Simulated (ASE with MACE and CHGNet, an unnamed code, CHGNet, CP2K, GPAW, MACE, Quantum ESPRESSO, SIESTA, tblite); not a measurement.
**Void in ZrH (64 atoms) in machine-learned potentials**

How do the settings of machine-learned potentials change the result for void in ZrH (64 atoms)? A plane-wave run serves as the yardstick.

Calculated with ASE with MACE and CHGNet; the method is named at each step.

## 1. The starting structure

The cell holds 64 atoms: 32 Zr and 32 H. Cell: a = 9.728 Å, b = 9.728 Å, c = 9.896 Å, α = 90.0°, β = 90.0°, γ = 90.0°. It derives from ZrH (P4_2/mmc (measured, COD)), repeated 3×3×2. P4_2/mmc (COD entry) ZrH (cell 3.243, 3.243, 4.948, 90, 90, 90), 3 x 3 x 2 conventional cells, the 4 Zr, 4 H nearest the centre removed; not relaxed, displaced by a Gaussian of 0.02 Å. Then every atom was moved at random, 0.03 Å r.m.s. a Cartesian component (hydrogen 0.6 of that). Nearest the centre at fractional (0.547, 0.545, 0.519): H55 at 2.75 Å, H41 at 2.82 Å, Zr62 at 3.01 Å, Zr37 at 3.10 Å, H39 at 3.12 Å, H35 at 3.23 Å, Zr43 at 3.41 Å, Zr34 at 3.50 Å.

The yardstick, on the same geometry:

| Property | Result |
| --- | --- |
| method | Kohn-Sham DFT, PBE, PAW, plane waves (unnamed code); cutoff 420 eV, Γ point, fermi-dirac smearing of 0.05 eV; PAW set soft_2 |
| r.m.s. force component | 0.3873 eV/Å |
| longest force | 1.803 eV/Å |
| pressure | -1.421 GPa |
| SCF cycles | 10 |
| time | 12 s on 4 threads of Arm Neoverse V1, shared host |
| CPU time | 42 s |

## 2. MACE MP-0b3 medium potential

Method: machine-learned interatomic potential MACE MP-0b3 medium, trained on PBE(+U) plane-wave data.

The input, run.py:

```python
import numpy as np
from ase.io import read
import mlip  # loads the published weights by name

atoms = read("structure.xyz")
atoms.calc = mlip.calc("mace-mp-0b3-medium")
energy = atoms.get_potential_energy()
forces = atoms.get_forces()
print(f"energy {energy:.6f} eV")
print("forces (eV/A)")
for i, (a, f) in enumerate(zip(atoms, forces)):
    print(f"{i:4d} {a.symbol:2s} {f[0]:10.5f} {f[1]:10.5f} {f[2]:10.5f}")
stress = -atoms.get_stress(voigt=False) * 160.21766
print("stress (GPa, compression positive)")
for row in stress:
    print(" ".join(f"{x:10.4f}" for x in row))
```

The input, structure.xyz:

```xyz
64
Lattice="9.72840 0.00000 0.00000 0.00000 9.72840 0.00000 0.00000 0.00000 9.89600" Properties=species:S:1:pos:R:3 pbc="T T T"
Zr 0.01051 1.54292 0.00732
Zr 1.65587 0.04961 2.47172
H 9.72023 9.71955 3.73713
H 9.72509 0.00739 1.25293
Zr 9.71371 1.62367 4.96453
Zr 1.57513 0.02685 7.43506
H 9.71838 0.00749 8.64524
H 0.01644 9.68462 6.24537
Zr 0.05283 4.88405 9.88789
Zr 1.57016 3.29326 2.50972
H 0.01060 3.27876 3.68913
H 9.69328 3.19237 1.25828
Zr 9.71225 4.86994 4.94869
Zr 1.58291 3.23129 7.38281
H 0.02315 3.32128 8.64604
H 0.01226 3.23187 6.19203
Zr 0.01595 8.13985 9.88165
Zr 1.58641 6.50723 2.49864
H 9.67587 6.48787 3.72832
H 9.72451 6.47483 1.21186
Zr 9.64503 8.12584 4.98689
Zr 1.60275 6.48028 7.45723
H 0.01167 6.51628 8.61843
H 0.00671 6.50509 6.18916
Zr 3.22623 1.63904 9.86710
Zr 4.92384 0.00253 2.47905
H 3.23508 0.00496 3.71219
H 3.24121 9.71663 1.24363
Zr 3.22672 1.67611 4.94186
Zr 4.88463 0.02024 7.42398
H 3.21981 9.71702 8.68305
H 3.26660 0.01537 6.14245
Zr 3.25580 4.81176 9.87977
Zr 4.79172 3.18877 2.39740
H 3.24841 3.25123 3.75335
H 3.20726 3.21806 1.16743
Zr 4.82461 3.28100 7.42655
H 3.21893 3.21903 8.68028
H 3.23012 3.23664 6.15818
Zr 3.24724 8.08128 0.00524
H 3.22195 6.50100 3.68319
H 3.23576 6.50392 1.28905
Zr 3.27234 8.02690 4.95483
H 3.24569 6.42269 8.67345
Zr 6.45693 1.58145 0.01395
Zr 8.00219 0.00846 2.48706
H 6.54215 9.69046 3.74791
H 6.45363 9.72285 1.22582
Zr 6.52455 1.62289 4.96047
Zr 8.09325 0.04388 7.42972
H 6.46335 9.69688 8.64346
H 6.53116 0.00564 6.16689
Zr 6.55879 4.82859 9.86829
Zr 8.12292 3.24510 2.50765
H 6.48875 3.26417 3.69378
H 6.41967 3.21426 1.24699
[... 4 atom lines left out ...]
H 6.46112 6.49954 1.21454
Zr 6.50519 8.07399 5.04815
Zr 8.04033 6.56365 7.46821
H 6.53009 6.51034 8.67464
```

Started as:

```sh
> OMP_NUM_THREADS=1 python run.py > output.txt
```

The program printed:

```text
energy -401.659740 eV
forces (eV/A)
   0 Zr   -0.11228    1.19730   -0.07508
   1 Zr   -0.49857   -0.22634    0.12088
   2 H    -0.06322    0.09918   -0.27270
   3 H    -0.09499   -0.17514    0.25502
   4 Zr    0.03833   -0.12445   -0.14117
   5 Zr    0.96752   -0.23633   -0.10127
   6 H    -0.06012   -0.12286    0.04106
   7 H    -0.25692    0.29680   -0.28983
   8 Zr   -0.16373   -0.23166    0.04793
   9 Zr    0.68918   -0.16510   -0.42138
  10 H    -0.21670   -0.20406    0.50513
  11 H     0.16314    0.12047   -0.27393
  12 Zr   -0.10087    0.21258    0.26666
  13 Zr    0.64191    0.02136    0.31484
  14 H    -0.10197   -0.45557    0.19699
  15 H    -0.19123    0.12855   -0.32675
  16 Zr   -0.14463   -0.38685    0.16226
  17 Zr    0.56561    0.08766   -0.01466
  18 H     0.24630    0.14612    0.25173
  19 H    -0.05055    0.25086    0.11752
  20 Zr    0.17342   -0.31724   -0.25705
  21 Zr    0.54237    0.03464   -0.21918
  22 H    -0.25311   -0.01817    0.21515
  23 H    -0.22388   -0.10656    0.06095
[...]
56 Zr   -0.40736    0.06189    0.10411
  57 H    -0.12979   -0.37190   -0.34178
  58 Zr    0.30273   -0.29239    0.27274
  59 Zr   -0.82496    0.19724   -0.36894
  60 H    -0.06216   -0.19588    0.20035
  61 Zr    0.20019   -0.11182   -0.35076
  62 Zr    0.46663   -0.19886   -0.45828
  63 H    -0.68262   -0.27756    0.08158
stress (GPa, compression positive)
    0.6204     0.0155    -0.1812
    0.0155     0.6013     0.2503
   -0.1812     0.2503    -2.0241
```

Banners, paths, timers and routine set-up lines are dropped from the logs unmarked, and long logs keep their key lines alone; longer cuts are marked.

Compared with the plane-wave run:

* r.m.s. force component: 0.3255 eV/Å
* r.m.s. difference of force components: 182 meV/Å
* longest difference of force vectors: 1242 meV/Å
* force difference over r.m.s. force: 46.99 %
* slope of forces against the reference's: 0.7428
* correlation of force components: 0.8838
* pressure: -0.2675 GPa
* pressure difference: 1.154 GPa

Length of the force difference by element (eV/Å):

| element | atoms | mean | most |
| --- | --- | --- | --- |
| H | 32 | 0.14 | 0.29 |
| Zr | 32 | 0.34 | 1.2 |

A closer look about Zr46, which bears the longest force: 9 atoms, nearest first, numbered in the order of the input, with positions taken from that point.

| atom | x | y | z | distance (Å) | bonds | Fx | Fy | Fz (eV/Å) |
| --- | --- | --- | --- | --- | --- | --- | --- | --- |
| Zr46 | 0.00 | 0.00 | 0.00 | 0.00 | 4 | 1.40 | -0.20 | -0.23 |
| H47 | -1.46 | -0.05 | 1.26 | 1.93 | 4 | -0.51 | -0.07 | 0.34 |
| H48 | -1.55 | -0.01 | -1.26 | 2.00 | 4 | 0.10 | -0.17 | -0.12 |
| H4 | 1.72 | 0.00 | -1.23 | 2.12 | 4 | -0.09 | -0.18 | 0.26 |
| H3 | 1.72 | -0.02 | 1.25 | 2.12 | 4 | -0.06 | 0.10 | -0.27 |
| Zr26 | -3.08 | -0.01 | -0.01 | 3.08 | 4 | -0.70 | 0.04 | 0.33 |
| Zr54 | 0.12 | 3.24 | 0.02 | 3.24 | 4 | -0.68 | -0.07 | -0.38 |
| Zr60 | 0.13 | -3.28 | 0.00 | 3.28 | 3 | -0.82 | 0.20 | -0.37 |
| Zr49 | -1.48 | 1.61 | 2.47 | 3.30 | 3 | -0.23 | 0.54 | -0.09 |

Atoms are counted from 1 here, from 0 in the log.

Forces lie 47 % from the reference's.

## 3. MACE MP-0b2 small potential

Method: machine-learned interatomic potential MACE MP-0b2 small, trained on PBE(+U) plane-wave data.

run.py: that of step 2 with these lines changed.

```diff
@@ -5,3 +5,3 @@
 atoms = read("structure.xyz")
-atoms.calc = mlip.calc("mace-mp-0b3-medium")
+atoms.calc = mlip.calc("mace-mp-0b2-small")
 energy = atoms.get_potential_energy()
```

structure.xyz is that of step 2.

The program printed:

```text
energy -398.856800 eV
forces (eV/A)
   0 Zr    0.00504    1.17269   -0.02233
   1 Zr   -0.45701    0.00939    0.24269
   2 H    -0.04568    0.09326   -0.17730
   3 H    -0.09142   -0.21115    0.19528
   4 Zr    0.07598   -0.05922   -0.14445
   5 Zr    1.06073   -0.04026   -0.27458
   6 H    -0.09222   -0.10271    0.05125
   7 H    -0.21537    0.25664   -0.23673
   8 Zr   -0.06411   -0.17573    0.14992
   9 Zr    0.62391   -0.14006   -0.16169
  10 H    -0.12525   -0.18545    0.22743
  11 H     0.09926    0.12904   -0.20956
  12 Zr   -0.18986    0.21503    0.38324
  13 Zr    0.70767   -0.23576    0.04748
  14 H    -0.03153   -0.25336    0.10455
  15 H    -0.19655    0.03957   -0.14177
  16 Zr    0.02459   -0.53346    0.16638
  17 Zr    0.70483    0.17684   -0.01469
  18 H     0.18188    0.17009   -0.04007
  19 H     0.05367    0.14357    0.10413
  20 Zr    0.13960   -0.54553   -0.19941
  21 Zr    0.85482    0.04963   -0.32913
  22 H    -0.24416   -0.04473    0.12146
  23 H    -0.09966   -0.05208    0.25997
[...]
56 Zr   -0.77207   -0.22931   -0.21509
  57 H    -0.19061   -0.30290   -0.31166
  58 Zr   -0.03863   -0.62605    0.25786
  59 Zr   -1.17636    0.19174   -0.31849
  60 H    -0.20623   -0.15087    0.25729
  61 Zr    0.23379   -0.63864   -0.32833
  62 Zr    0.04549   -0.06871   -0.43227
  63 H    -0.82244   -0.20520    0.02974
stress (GPa, compression positive)
    0.7334     0.0309    -0.1920
    0.0309     0.9473     0.1333
   -0.1920     0.1333     2.6067
```

Numbers from this run, and their distance from the reference:

- r.m.s. force component: 0.3524 eV/Å
- r.m.s. difference of force components: 203.4 meV/Å
- longest difference of force vectors: 1106 meV/Å
- force difference over r.m.s. force: 52.51 %
- slope of forces against the reference's: 0.7759
- correlation of force components: 0.8529
- pressure: 1.429 GPa
- pressure difference: 2.85 GPa

Against the first run (47 %), the force difference from the reference is 53 %.

## 4. CHGNet r2SCAN potential

Method: machine-learned interatomic potential CHGNet r2SCAN, trained on r2SCAN plane-wave data.

run.py: that of step 3 with these lines changed.

```diff
@@ -5,3 +5,3 @@
 atoms = read("structure.xyz")
-atoms.calc = mlip.calc("mace-mp-0b2-small")
+atoms.calc = mlip.calc("chgnet-r2scan")
 energy = atoms.get_potential_energy()
```

structure.xyz is that of step 3.

The program printed:

```text
CHGNet vr2scan initialized with 412,525 parameters
CHGNet will run on cpu
energy -866.682800 eV
forces (eV/A)
   0 Zr   -0.00242    0.41423   -0.02633
   1 Zr   -0.03904   -0.05244    0.17013
   2 H    -0.01796    0.03937   -0.09282
   3 H    -0.05375   -0.07038    0.12925
   4 Zr   -0.02027   -0.06253   -0.06289
   5 Zr    0.46810   -0.06819   -0.15160
   6 H    -0.05237   -0.03949    0.01514
   7 H    -0.11102    0.07959   -0.16070
   8 Zr   -0.00213    0.02727    0.05841
   9 Zr    0.29779    0.08773   -0.07283
  10 H    -0.05659   -0.05180    0.12355
  11 H     0.08307    0.01078   -0.13803
  12 Zr   -0.00563    0.12181    0.07908
  13 Zr    0.28902    0.06568    0.05281
  14 H    -0.03361   -0.17551    0.07339
  15 H    -0.04995    0.01421   -0.07230
  16 Zr   -0.02955   -0.24631    0.09789
  17 Zr    0.51996    0.03512    0.07144
  18 H     0.08994    0.03656    0.15562
  19 H    -0.04960    0.08375   -0.03062
  20 Zr    0.03785   -0.11746   -0.11254
  21 Zr    0.37674   -0.00458   -0.09638
  22 H    -0.13580    0.00707    0.11256
  23 H    -0.04917   -0.05518    0.01917
[...]
56 Zr   -0.25776    0.07003   -0.02566
  57 H     0.00472   -0.19888   -0.15112
  58 Zr    0.03693   -0.42552    0.16314
  59 Zr   -0.37695    0.04974   -0.17397
  60 H     0.05695    0.01274   -0.01425
  61 Zr    0.12477   -0.08133   -0.14390
  62 Zr    0.05303   -0.02299   -0.22094
  63 H    -0.19457   -0.05698    0.07293
stress (GPa, compression positive)
   -2.6354     0.0291    -0.1019
    0.0291    -2.5267     0.1304
   -0.1019     0.1304    -1.8167
```

Compared with the plane-wave run:

```
r.m.s. force component                  : 0.147 eV/Å
r.m.s. difference of force components   : 273.5 meV/Å
longest difference of force vectors     : 1277 meV/Å
force difference over r.m.s. force      : 70.61 %
slope of forces against the reference's : 0.3228
correlation of force components         : 0.8503
pressure                                : -2.326 GPa
pressure difference                     : -0.9049 GPa
```

Against the first run (47 %), the force difference from the reference is 71 %; this potential was trained at another functional than the reference's, which explains only part of so large a difference.

## 5. The ladder

Differences are against the plane-wave reference, forces as r.m.s. over components; share is that over the reference's r.m.s. force, slope the least-squares factor from reference forces to these. Total energies of different programs have different zeros and aren't compared.

| run | Δ force, r.m.s. (meV/Å) | share (%) | slope | Δ pressure (GPa) | cores | CPU time | memory (GiB) |
| --- | --- | --- | --- | --- | --- | --- | --- |
| reference | - | - | - | - | 4 | 42 s | 1.1 |
| MACE MP-0b3 medium potential | 182 | 47.0 | 0.743 | 1.15 | 1 | - | - |
| MACE MP-0b2 small potential | 203 | 52.5 | 0.776 | 2.85 | 1 | - | - |
| CHGNet r2SCAN potential | 274 | 70.6 | 0.323 | -0.905 | 1 | - | - |

CPU time is summed over cores on a shared host, where runs went side by side, so it is rough. Memory under MPI is the largest rank's times the ranks.

## 6. Summary of results

```yaml
nearest_in_forces: MACE MP-0b3 medium potential, 47 %
```

Machine-learned potentials differ by 47 % (MACE MP-0b3 medium potential) to 71 % (CHGNet r2SCAN potential); they were trained on other programs' data, some at another functional. Among those trained on PBE data the slope goes as low as 0.74, with a correlation of 0.88, so directions differ as well as sizes. Machine-learned potentials mimic data converged in k, so the reference's own k-point error enters their differences. The runs have no spin polarisation, so any moments at edges, vacancies or dangling bonds can't form. The electronic-structure runs sample only Γ, in a cell whose shortest periodic width is 10 Å, which is coarse for a cell with partly filled levels.

[Also dropped from logs without a mark: logging warnings of Python, and SIESTA's first energy breakdown and zero terms.]

[Logs are printed without paths, hosts, clocks, repeated set-up lines and the standing remarks that a program may print on its own settings, such as how far it seeks lower states.]

[Hosts, paths, dates, database ids (printed as entryN), source tags and the programs' standing remarks are cut or masked in the printed files.]

[This study's Quantum ESPRESSO runs used version 7.5.]
